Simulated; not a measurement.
**K3LuV2O8: valence-band photoemission**

Aim: the valence spectrum of K3LuV2O8 from He I to hard X-rays, and which orbitals make each feature. Spin–orbit coupling is left out of the bands throughout.

Method: DFT, PBE, plane-wave PAW, default files, scalar-relativistic, in the first sound run; inputs show where later runs differ.

## (1) The structure

Symmetry: P-3m1, No. 164, trigonal system. Conventional cell: a = 5.855 Å, b = 5.855 Å, c = 7.578 Å, α = 90.00°, β = 90.00°, γ = 120.00°. Nearest to Lu lie 6 O at 2.19 Å. V has 4 O at 1.65 to 1.71 Å nearest. Nearest to K lie 7 O at 2.50 to 2.94 Å. K has 6 O at 3.06 Å nearest. Nearest to O lie 1 V at 1.71 Å and 1 Lu at 2.19 Å and 3 K at 2.94 to 3.06 Å. O has 1 V at 1.65 Å and 1 K at 2.50 Å nearest. Farther neighbours and most contacts between anions are not listed.

## (2) The base run

First the ground state, then the DOS by atom and shell, which the cross sections turn into spectra. The DOS is taken on a denser mesh than the density.

input.yaml reads:

```yaml
crystal:
  lattice:
    - [5.855, 0.0, 0.0]
    - [-2.9275, 5.0705787392, 0.0]
    - [0.0, 0.0, 7.578]
  atoms:
    - { symbol: Lu, position: [0.0, 0.0, 0.5] }
    - { symbol: V, position: [0.3333333333, 0.6666666667, 0.7459], spin: 2.0 }
    - { symbol: V, position: [0.6666666667, 0.3333333333, 0.2541], spin: 2.0 }
    - { symbol: K, position: [0.3333333333, 0.6666666667, 0.2942] }
    - { symbol: K, position: [0.6666666667, 0.3333333333, 0.7058] }
    - { symbol: K, position: [0.0, 0.0, 0.0] }
    - { symbol: O, position: [0.6515, 0.82575, 0.6702] }
    - { symbol: O, position: [0.17425, 0.82575, 0.6702] }
    - { symbol: O, position: [0.17425, 0.3485, 0.6702] }
    - { symbol: O, position: [0.82575, 0.6515, 0.3298] }
    - { symbol: O, position: [0.82575, 0.17425, 0.3298] }
    - { symbol: O, position: [0.3485, 0.17425, 0.3298] }
    - { symbol: O, position: [0.3333333333, 0.6666666667, 0.964] }
    - { symbol: O, position: [0.6666666667, 0.3333333333, 0.036] }
magnetization:
  spin_polarized: true
kpoints:
  mp_grid: { grid: [3, 3, 4] }
  band_path:
    path:
      - [[0.0, 0.0, 0.0], [0.5, 0.0, 0.0], [0.333333, 0.333333, 0.0], [0.0, 0.0, 0.0], [0.0, 0.0, 0.5], [0.5, 0.0, 0.5], [0.333333, 0.333333, 0.5], [0.0, 0.0, 0.5]]
      - [[0.5, 0.0, 0.5], [0.5, 0.0, 0.0]]
      - [[0.333333, 0.333333, 0.5], [0.333333, 0.333333, 0.0]]
    npoints: 6
scf:
  occupations: { method: fermi_dirac, width: 0.02 }
  n_extra_bands: 32
hamiltonian:
  xc: pbe
  pseudopotentials: { kind: paw }
output:
  forces: true
  stress: true
  dos:
    projected: true
    de: 0.05
    e_range: [-36, 12]
    nscf_kmesh: { grid: [12, 12, 6] }
  fatbands: true
  write_density: true
  write_potential: true
  elf: true
  volumetric_format: npy
```

Run with:

```bash
dft run input.yaml --threads 4 --pin off --max-ram 8192MiB --backend cpu --events-out ev --progress --plain --runs-dir out
```

Numbers of over 12 decimals in the logs are rounded to 6 here.

Log:

```text
Lu: projections on atomic orbitals take those of the free atom [Kr 4d10] 4f14 5s2 5p6 5d1 6s2, of charge +0.00 (hamiltonian.pseudopotentials.projection_atoms); the dataset's partial waves leave at most 5.1e-5 of an orbital's norm unspanned inside its sphere
scf.n_extra_bands = 32 over 63 filled bands (N_el = 126.0): the run solves 95 bands
Engine: dft, aarch64-unknown-linux-gnu
Pseudopotentials: kind: paw
Pseudopotential: Lu, paw, valence charge 25, recommended cutoff 420 eV (normal), Lu.paw
Pseudopotential: V, paw, valence charge 13, recommended cutoff 420 eV (normal), V.paw
Pseudopotential: K, paw, valence charge 9, recommended cutoff 420 eV (normal), K.paw
Pseudopotential: O, paw, valence charge 6, recommended cutoff 420 eV (normal), O.paw
Functional definition: PBE
  parameter kappa = 0.804
  parameter beta = 0.066725
  exchange = pbe_x(kappa = kappa, mu = beta*pi^2/3)
  correlation = pbe_c(beta = beta)
Crystal: 14 atoms, lattice volume = 224.977 Å³
Basis set: ecut = 420 eV, 4393 PW (Γ), exchange–correlation on 80×80×108 points (8 copies of the dense FFT grid, shifted against one another)
Bands: 95, of which v1, the nominal top of the filled ones, is band 63 counted from 1 (62 counted from 0)
Symmetry: 12 space group operations
Space group: P-3m1 (ITA 164), of the structure as read, at distance tolerance 6.1e-5 Å
Magnetic group: BNS 164.85 (UNI 1315), of the structure as read, at distance tolerance 6.1e-5 Å
k-points: 10 of 36
Non-local potential: Lu, projectors of the file, l = 0: 3, l = 1: 2, l = 2: 2, l = 3: 3
Non-local potential: V, projectors of the file, l = 0: 3, l = 1: 2, l = 2: 3, l = 3: 1
Non-local potential: K, projectors of the file, l = 0: 3, l = 1: 2, l = 2: 2
Non-local potential: O, projectors of the file, l = 0: 2, l = 1: 2, l = 2: 1
PAW form: soft (Blöchl's): semilocal exchange-correlation on the pseudo side does not see the compensation charge
PAW one-centre angular grid: Lu, 590 points (default); XC on 64 Gauss nodes
PAW one-centre angular grid: V, 590 points (default); XC on 64 Gauss nodes
PAW one-centre angular grid: K, 110 points (default); XC on 64 Gauss nodes
PAW one-centre angular grid: O, 110 points (default); XC on 64 Gauss nodes
Initial density: superposition of atomic densities (chi_scale 0.1, normalization cell, long waves kept (reshape's long-wave potential 0.10 eV rms))
Starting moments: Σ|m| = 4 μB on 2 of 14 sites
Initial wavefunctions: pseudopotential atomic-orbital guess
Functional: x = pbe(κ = 0.804, μ = 0.219515), c = pbe(β = 0.066725)
SCF iter   1: F=—  HF=-29734.524657 eV  |F-HF|=—  |Δ(HF+E_count)|=         —  Δρ=7.69e-2 (↑7.69e-2 ↓4.71e-2)  dr2=2.13e1  dr2_m=5.07e0  M=0.000 μB ∫|m|=0.312 μB  β_m=0.30  ethr=3.10e-3  ⟨swp⟩=5.3  Hψ=8646  notcnv=0  defer=279
Mixer restart at iter 1: flushing history
preconditioner: auto → Resta (q_TF=auto, 2.477 Å⁻¹)  ε∞=3.6  [insulator: Δε(μ)=2.872 eV  Ē_g=15.039 eV  σ=0.020 eV  W_gap=1.00  n_scr=52 (ndim 8)  ℏωp=24.3 eV  f_vac=0.000  D(μ)=0.00/eV (n_scr^D=0)  ε∞_Penn≈3.6]
spin=Collinear: Resta preconditioning applied to the charge; magnetization (m = ρ↑ − ρ↓) channel mixes plain (no charge-response kernel on spin).
SCF iter   2: F=—  HF=-29726.924944 eV  |F-HF|=—  |Δ(HF+E_count)|=    7.60e0  Δρ=4.32e-2 (↑4.32e-2 ↓3.86e-2)  dr2=5.74e0  dr2_m=2.47e0  M=0.000 μB ∫|m|=0.314 μB  β_m=0.47  ethr=3.10e-3  ⟨swp⟩=3.8  Hψ=3603  notcnv=0  defer=560
SCF iter   3: F=—  HF=-29725.705703 eV  |F-HF|=—  |Δ(HF+E_count)|=    1.22e0  Δρ=1.84e-2 (↑1.11e-2 ↓1.84e-2)  dr2=9.89e-1  dr2_m=2.91e-1  M=0.000 μB ∫|m|=0.180 μB  β_m=0.53  ethr=3.10e-3  ⟨swp⟩=2.1  Hψ=3204  notcnv=0  defer=560
SCF iter   4: F=—  HF=-29726.243148 eV  |F-HF|=—  |Δ(HF+E_count)|=   5.37e-1  Δρ=7.33e-3 (↑5.62e-3 ↓7.33e-3)  dr2=2.60e-1  dr2_m=3.20e-2  M=0.000 μB ∫|m|=0.094 μB  β_m=0.55  ethr=7.85e-4  ⟨swp⟩=3.9  Hψ=4773  notcnv=0  defer=560
SCF iter   5: F=—  HF=-29726.299881 eV  |F-HF|=—  |Δ(HF+E_count)|=   5.67e-2  Δρ=2.54e-3 (↑2.02e-3 ↓2.54e-3)  dr2=5.04e-2  dr2_m=1.32e-3  M=0.000 μB ∫|m|=0.041 μB  β_m=0.66  ethr=2.06e-4  ⟨swp⟩=3.4  Hψ=3812  notcnv=0  defer=560
SCF iter   6: F=—  HF=-29726.307171 eV  |F-HF|=—  |Δ(HF+E_count)|=   7.29e-3  Δρ=1.13e-3 (↑1.13e-3 ↓8.81e-4)  dr2=8.75e-3  dr2_m=7.66e-5  M=0.000 μB ∫|m|=0.013 μB  β_m=0.67  ethr=4.00e-5  ⟨swp⟩=3.8  Hψ=3318  notcnv=0  defer=560
SCF iter   7: F=—  HF=-29726.309971 eV  |F-HF|=—  |Δ(HF+E_count)|=   2.80e-3  Δρ=3.51e-4 (↑3.51e-4 ↓3.39e-4)  dr2=1.09e-3  dr2_m=9.43e-6  M=0.000 μB ∫|m|=0.005 μB  β_m=0.78  ethr=6.94e-6  ⟨swp⟩=2.0  Hψ=3520  notcnv=0  defer=560
SCF iter   8: F=—  HF=-29726.311062 eV  |F-HF|=—  |Δ(HF+E_count)|=   1.09e-3  Δρ=3.37e-4 (↑3.19e-4 ↓3.37e-4)  dr2=1.06e-3  dr2_m=9.16e-7  M=0.000 μB ∫|m|=0.002 μB  β_m=0.65  ethr=8.65e-7  ⟨swp⟩=2.5  Hψ=3218  notcnv=0  defer=560
SCF iter   9: F=—  HF=-29726.310971 eV  |F-HF|=—  |Δ(HF+E_count)|=   9.12e-5  Δρ=9.46e-5 (↑9.46e-5 ↓8.87e-5)  dr2=7.92e-5  dr2_m=1.32e-6  M=0.000 μB ∫|m|=0.001 μB  β_m=0.74  ethr=8.42e-7  ⟨swp⟩=2.0  Hψ=2755  notcnv=0  defer=560
SCF iter  10: F=—  HF=-29726.312178 eV  |F-HF|=—  |Δ(HF+E_count)|=   1.21e-3  Δρ=4.32e-5 (↑4.32e-5 ↓3.78e-5)  dr2=1.73e-5  dr2_m=1.09e-7  M=0.000 μB ∫|m|=0.000 μB  β_m=0.75  ethr=6.29e-8  ⟨swp⟩=2.4  Hψ=3194  notcnv=0  defer=560
SCF iter  11: F=—  HF=-29726.312182 eV  |F-HF|=—  |Δ(HF+E_count)|=   4.06e-6  Δρ=2.03e-5 (↑1.65e-5 ↓2.03e-5)  dr2=3.35e-6  dr2_m=1.31e-8  M=0.000 μB ∫|m|=0.000 μB  β_m=0.67  ethr=1.38e-8  ⟨swp⟩=2.0  Hψ=3083  notcnv=0  defer=560
SCF iter  12: F=—  HF=-29726.312183 eV  |F-HF|=—  |Δ(HF+E_count)|=   6.01e-7  Δρ=4.59e-6 (↑4.14e-6 ↓4.59e-6)  dr2=2.30e-7  dr2_m=3.34e-9  M=0.000 μB ∫|m|=0.000 μB  β_m=0.75  ethr=2.66e-9  ⟨swp⟩=2.1  Hψ=3092  notcnv=0  defer=560
SCF iter  13: F=—  HF=-29726.312183 eV  |F-HF|=—  |Δ(HF+E_count)|=   1.48e-7  Δρ=4.03e-6 (↑3.17e-6 ↓4.03e-6)  dr2=1.26e-7  dr2_m=6.57e-10  M=0.000 μB ∫|m|=0.000 μB  β_m=0.68  ethr=1.83e-10  ⟨swp⟩=3.0  Hψ=3394  notcnv=0  defer=560
SCF iter  14: F=—  HF=-29726.312183 eV  |F-HF|=—  |Δ(HF+E_count)|=   5.48e-9  Δρ=1.58e-6 (↑1.43e-6 ↓1.58e-6)  dr2=2.17e-8  dr2_m=1.47e-10  M=0.000 μB ∫|m|=0.000 μB  β_m=0.71  ethr=1.00e-10  ⟨swp⟩=2.0  Hψ=3103  notcnv=0  defer=560
SCF iter  15: F=-29726.312183 eV  HF=-29726.312183 eV  |F-HF|=2.07e-10  |Δ(HF+E_count)|=   1.09e-9  Δρ=4.16e-7 (↑3.54e-7 ↓4.16e-7)  dr2=1.42e-9  dr2_m=1.29e-11  M=0.000 μB ∫|m|=0.000 μB  ethr=1.72e-11  ⟨swp⟩=16.8  Hψ=20117  notcnv=0
SCF 1 converged in 15 iterations: F = -29726.312183 eV  dr2 = 1.42e-9
  greatest PAW one-centre occupation: 1.000 electrons in one spin orbital (limit 2), on the V atom at site 2 (counted from 0), in its partial waves of l = 0
WARN: the starting moments were not kept: the SCF closed with an absolute magnetisation of 6.7e-6 μB, where they sum to 4 μB in size (2 sites). That is at most 0.1 of that sum. Measured as dr2_m measures the in/out step, that magnetisation stands 5.1e-12 eV from none, at or under the dr2_threshold of 1.0e-7 eV: it is no larger than a step whose dr2_m would equal this threshold. The system may hold no moment; this SCF [...]
NSCF: frozen V_eff on 57 k-points
NSCF: frozen V_eff on 100 k-points
SCF converged after 15 iterations
Magnetization: 0.0000 μB (63.0000 up, 63.0000 down)
Absolute magnetization: 0.0000 μB (∫|ρ↑−ρ↓|, with the PAW one-centre terms)
Spin contamination: 0.0000 ħ² per cell (⟨S²⟩ above its minimum at these occupations)
Per-site moments (μB) at R_I (Å): [(-2.110364499491262e-8, 0.902438), (-6.64458935574529e-7, 0.681764), (-6.644589356019479e-7, 0.681764), (-1.4295861912567373e-8, 1.032180), (-1.429586188204655e-8, 1.032180), (-1.3919906697791757e-8, 1.262597), (3.4510222450937804e-7, 0.706301), (3.451022245235484e-7, 0.706301), (3.45102224466744e-7, 0.706301), (3.451022244548609e-7, 0.706301), (3.451022244891581e-7, 0.706301), (3.451022245241281e-7, 0.706301), (5.772339794920697e-7, 0.681764), (5.772339795171245e-7, 0.681764)]
Free energy (F): -29726.312183 eV
Harris-Foulkes:  -29726.312183 eV  (|F-HF|=2.07e-10)
Internal energy: -29726.312183 eV  (E = F + TS)
E sigma→0 (E₀):  -29726.312183 eV
Fermi energy:    6.812972 eV
--- Per-component energies (eV) ---
  E_band       = -1049.326775
  E_kinetic    = 3264.381848
  E_local      = -17270.419064  (includes V_loc(G=0)·N_el)
  E_nonlocal   = 896.963700
  E_hartree    = 7154.582688
  E_xc         = -1480.008498
  E_vxc        = -1843.127223  (∫ρ·V_xc dr)
  E_paw        = -13204.388378  (= ΣΔE_a)
  E_vpaw       = -406.312258  (= ΣTr[D̂ρ^β])
  E_aug_tail   = 0.020016  (compensation charges beyond the density's cutoff)
  E_ewald      = -9087.444495
  E_smearing   = -0.000000  (= −TS)
  E_closure    = -0.000000  (closes the sum)
  Σ components = -29726.312183   (vs F -29726.312183, Δ=0.00e0)
--- Forces (eV/Å), atoms counted from 1 ---
  atom   1  Lu     0.00000000    -0.00000000     0.00000000
  atom   2  V      0.00000000    -0.00000000     0.74315823
  atom   3  V      0.00000000     0.00000000    -0.74315823
  atom   4  K      0.00000000     0.00000000     0.20948381
  atom   5  K     -0.00000000    -0.00000000    -0.20948381
  atom   6  K     -0.00000000     0.00000000     0.00000000
  atom   7  O      0.70584857     0.40752186    -0.19995798
  atom   8  O     -0.70584857     0.40752186    -0.19995798
  atom   9  O      0.00000000    -0.81504372    -0.19995798
  atom  10  O      0.00000000     0.81504372     0.19995798
  atom  11  O      0.70584857    -0.40752186     0.19995798
  atom  12  O     -0.70584857    -0.40752186     0.19995798
  atom  13  O      0.00000000     0.00000000     0.41871378
  atom  14  O     -0.00000000    -0.00000000    -0.41871378
  max |Σ_I F_I| component: 2.21e-16 eV/Å
--- Stress (GPa, compression-positive) ---
        5.494415       0.000000       0.000000
       -0.000000       5.494415       0.000000
       -0.000000       0.000000       4.790996
  P = ⅓ Tr σ = 5.2599 GPa (52.599 kbar)
--- Band table (eV; the first three rows and the last of 20) ---
  k-point 0 ↑: bands = [... 59 lower, 4.8027, 4.8236, 4.9528, 4.9528, 8.5637, 8.5637, 9.2403, 9.2403, ... 28 higher]
  k-point 1 ↑: bands = [... 59 lower, 4.7041, 4.8230, 4.9818, 4.9818, 8.6196, 8.6196, 9.2204, 9.2204, ... 28 higher]
  k-point 2 ↑: bands = [... 59 lower, 4.6748, 4.8223, 4.9930, 4.9930, 8.6802, 8.6802, 9.1950, 9.1950, ... 28 higher]
  k-point 9 ↓: bands = [... 59 lower, 4.5220, 4.8030, 4.8038, 4.8038, 9.1149, 9.1285, 9.1285, 9.1694, ... 28 higher]
```

It took 100 s on 4 threads of Arm Neoverse V2, shared host; peak memory 2.1 GiB; 6.6 min of CPU time.

Reading the cycles: dr2 is the Hartree energy of the density residual (eV), the measure of convergence; HF is the Harris–Foulkes estimate of the energy, which meets the free energy F at convergence.

This step gave:

```
free energy                                    : -29726.3122 eV
Fermi energy                                   : 6.813 eV
symmetry operations                            : 12
pressure                                       : 5.260 GPa
gap on the k-mesh                              : 3.536 eV
zero of energy                                 : valence-band maximum
share of occupied states in no projected shell : 0.0039 of the occupied states in the window
gap on the path                                : 3.515 eV
least direct gap on the path                   : 3.611 eV
valence top on path                            : 0.0206 eV
```

The electronic bands at the labelled points (eV, zero at the valence-band maximum; # counts the bands kept):

```
    point  up #37  up #38  up #39  up #40  down #37  down #38  down #39  down #40
        Γ   -0.23   -0.20   -0.07   -0.07     -0.23     -0.20     -0.07     -0.07
  halfway   -0.36   -0.24   -0.14   -0.02     -0.36     -0.24     -0.14     -0.02
        M   -0.53   -0.28   -0.17    0.02     -0.53     -0.28     -0.17      0.02
  halfway   -0.56   -0.25   -0.16   -0.03     -0.56     -0.25     -0.16     -0.03
        K   -0.66   -0.18   -0.18   -0.08     -0.66     -0.18     -0.18     -0.08
  halfway   -0.40   -0.25   -0.10   -0.06     -0.40     -0.25     -0.10     -0.06
        Γ   -0.23   -0.20   -0.07   -0.07     -0.23     -0.20     -0.07     -0.07
  halfway   -0.32   -0.20   -0.05   -0.05     -0.32     -0.20     -0.05     -0.05
        A   -0.35   -0.21   -0.04   -0.04     -0.35     -0.21     -0.04     -0.04
  halfway   -0.37   -0.30   -0.12   -0.05     -0.37     -0.30     -0.12     -0.05
        L   -0.47   -0.23   -0.20   -0.14     -0.47     -0.23     -0.20     -0.14
  halfway   -0.46   -0.23   -0.20   -0.19     -0.46     -0.23     -0.20     -0.19
        H   -0.51   -0.23   -0.22   -0.22     -0.51     -0.23     -0.22     -0.22
  halfway   -0.42   -0.31   -0.12   -0.08     -0.42     -0.31     -0.12     -0.08
        A   -0.35   -0.21   -0.04   -0.04     -0.35     -0.21     -0.04     -0.04
jump to L   -0.47   -0.23   -0.20   -0.14     -0.47     -0.23     -0.20     -0.14
  halfway   -0.49   -0.26   -0.20   -0.04     -0.49     -0.26     -0.20     -0.04
        M   -0.53   -0.28   -0.17    0.02     -0.53     -0.28     -0.17      0.02
jump to H   -0.51   -0.23   -0.22   -0.22     -0.51     -0.23     -0.22     -0.22
  halfway   -0.64   -0.20   -0.20   -0.14     -0.64     -0.20     -0.20     -0.14
        K   -0.66   -0.18   -0.18   -0.08     -0.66     -0.18     -0.18     -0.08
```

Of the projections kept (Lu d, Lu f, V s, V d, K s, K p, O s, O p, not projected), the largest for each band there; the rest of the weight can lie on other orbitals:

```
point    up #37    up #38    up #39    up #40  down #37  down #38  down #39  down #40
    Γ  O p 0.97  O p 0.99  O p 0.96  O p 0.96  O p 0.97  O p 0.99  O p 0.96  O p 0.96
    M  O p 0.81  O p 0.93  O p 0.90  O p 0.99  O p 0.81  O p 0.93  O p 0.90  O p 0.99
    K  O p 0.71  O p 0.96  O p 0.96  O p 0.91  O p 0.71  O p 0.96  O p 0.96  O p 0.91
    Γ  O p 0.97  O p 0.99  O p 0.96  O p 0.96  O p 0.97  O p 0.99  O p 0.96  O p 0.96
    A  O p 0.91  O p 0.99  O p 0.96  O p 0.96  O p 0.91  O p 0.99  O p 0.96  O p 0.96
    L  O p 0.79  O p 0.87  O p 0.99  O p 0.95  O p 0.79  O p 0.87  O p 0.99  O p 0.95
```

The DOS has structure finer than the step of the table below, so its rows give means over 1 eV, whole bins alone (the curve runs from -29.5 to 11.0 eV). Peaks (eV: height): total -23.9: 60, -11.5: 60, -11.1: 65.1, -1.6: 57.1; O 2p -3.4: 19.1, -2.9: 18.0, -1.2: 14.4, -0.2: 20.8; K 3p -11.5: 59.3, -11.1: 63.4; Lu 4f -1.6: 41.0; V 3d -3.4: 7.18, 3.8: 7.55, 4.1: 12.2, 5.4: 10.9.

* holds the states left over by the projection beside any projected weight of its own, shared among the starred shells. The DOS by E, zero at the valence-band maximum; means over each step; 7 of 15 lines; values in states/eV/cell:

```
E (eV)    total     O 2p    K 3p    Lu 4f     V 3d    Lu 5d     O 2s
   -28     5.51  0.00662  7.1e-5        0  0.00206   0.0159  0.00120
   -27    0.494   7.6e-4       0        0   2.4e-4  0.00167   1.6e-4
   -26        0        0       0        0        0        0        0
   -25        0        0       0        0        0        0        0
   -24     6.00    0.109  3.3e-4   1.3e-4  0.00439   2.5e-4    0.151
   -23        0        0       0        0        0        0        0
   -22        0        0       0        0        0        0        0
   -21        0        0       0        0        0        0        0
   -20        0        0       0        0        0        0        0
   -19        0        0       0        0        0        0        0
   -18        0        0       0        0        0        0        0
   -17   0.0669   1.6e-4  1.4e-4        0   4.3e-4   3.1e-5   0.0494
   -16     11.7   0.0352  0.0391  0.00851    0.443    0.415     9.68
   -15     4.22  0.00570  0.0509   7.6e-4    0.275  0.00419     3.68
   -14        0        0       0        0        0        0        0
   -13        0        0       0        0        0        0        0
   -12     2.26  0.00913    2.23   4.1e-5  0.00175  0.00372  0.00733
   -11     15.7    0.124    15.4   4.6e-4   0.0308   0.0344   0.0975
   -10        0        0       0        0        0        0        0
    -9        0        0       0        0        0        0        0
    -8        0        0       0        0        0        0        0
    -7        0        0       0        0        0        0        0
    -6        0        0       0        0        0        0        0
    -5        0        0       0        0        0        0        0
    -4     2.00     1.37       0   8.1e-4    0.401   0.0130  0.00131
    -3     17.4     11.1       0    0.745     4.28    0.709    0.108
    -2     18.9     9.32       0     7.76    0.985    0.267   0.0954
    -1     15.3     9.20       0     5.10    0.353    0.225   0.0837
     0     8.39     7.81       0    0.373   0.0553   0.0281   0.0138
     1        0        0       0        0        0        0        0
     2        0        0       0        0        0        0        0
     3  0.00680  0.00108       0        0  0.00440  0.00104   2.6e-5
     4     7.99     2.07       0  0.00470     5.18    0.369   0.0249
     5     6.05     1.40       0  0.00210     3.40    0.345    0.337
     6     6.72     1.88       0  0.00413     3.46    0.139    0.317
     7     1.84    0.183       0        0   0.0341    0.161    0.189
     8     11.0     1.24       0   2.0e-4    0.392     4.01    0.292
     9     9.47    0.295       0   4.2e-4    0.135    0.401    0.142
    10     9.25    0.129       0   3.8e-4   0.0631    0.223   0.0500
```

This run's widths, added to any smearing of the DOS itself: Gaussian 0.3 eV, Lorentzian 0.1 eV plus 0.08 an eV of depth. The intensity by binding energy, zero at the valence-band maximum; values in % of the maximum within 13 eV:

```
binding energy (eV)  21.2 eV  60 eV  1486.7 eV  5414.7 eV
                 -1     2.00   1.97      0.652      0.809
                  0     62.8   54.1       4.31       4.52
                  1     74.6   71.7       35.5       36.1
                  2     69.7   69.5       35.2       36.1
                  3     95.7   95.2       8.05       10.3
                  4     15.4   15.1       1.18       1.93
                  5     2.49   2.64      0.507      0.868
                  6     1.10   1.35      0.370      0.754
                  7    0.636  0.981      0.354      0.817
                  8    0.417  0.943      0.430       1.04
                  9    0.296   1.24      0.690       1.63
                 10    0.221   2.70       1.76       3.87
                 11        -   12.0       8.53       17.5
                 12        -   5.55       3.77       8.15
                 13        -   2.53       1.33       3.54
                 14        -   3.62       1.44       4.54
                 15        -   11.0       3.85       12.4
                 16        -   15.8       5.62       18.5
                 17        -   5.67       2.13       7.58
                 18        -   2.18      0.896       3.89
                 19        -   1.30      0.614       3.45
                 20        -   1.06      0.592       4.20
                 21        -   1.18      0.756       6.39
                 22        -   1.84       1.28       12.2
                 23        -   4.05       2.91       29.6
                 24        -   6.44       4.69       48.2
                 25        -   3.27       2.56       24.5
                 26        -   2.03       1.99       15.6
                 27        -   2.44       3.03       20.1
                 28        -   2.68       3.59       22.7
                 29        -   1.45       1.87       11.9
```

(Part 1 of 4 ends here.)

[Logs are printed without paths, hosts, clocks, repeated set-up lines and the standing remarks that a program may print on its own settings, such as how far it seeks lower states.]

[Hosts, paths, dates, database ids (printed as entryN), source tags and the programs' standing remarks are cut or masked in the printed files.]

[Maps of the electrostatic potential energy from the program leave out the sawtooth potential of an applied field or a dipole correction, so their vacuum need not be flat; work functions include it.]

[Peak lists hold at most the 14 tallest peaks of each spectrum; further lines can be left out.]
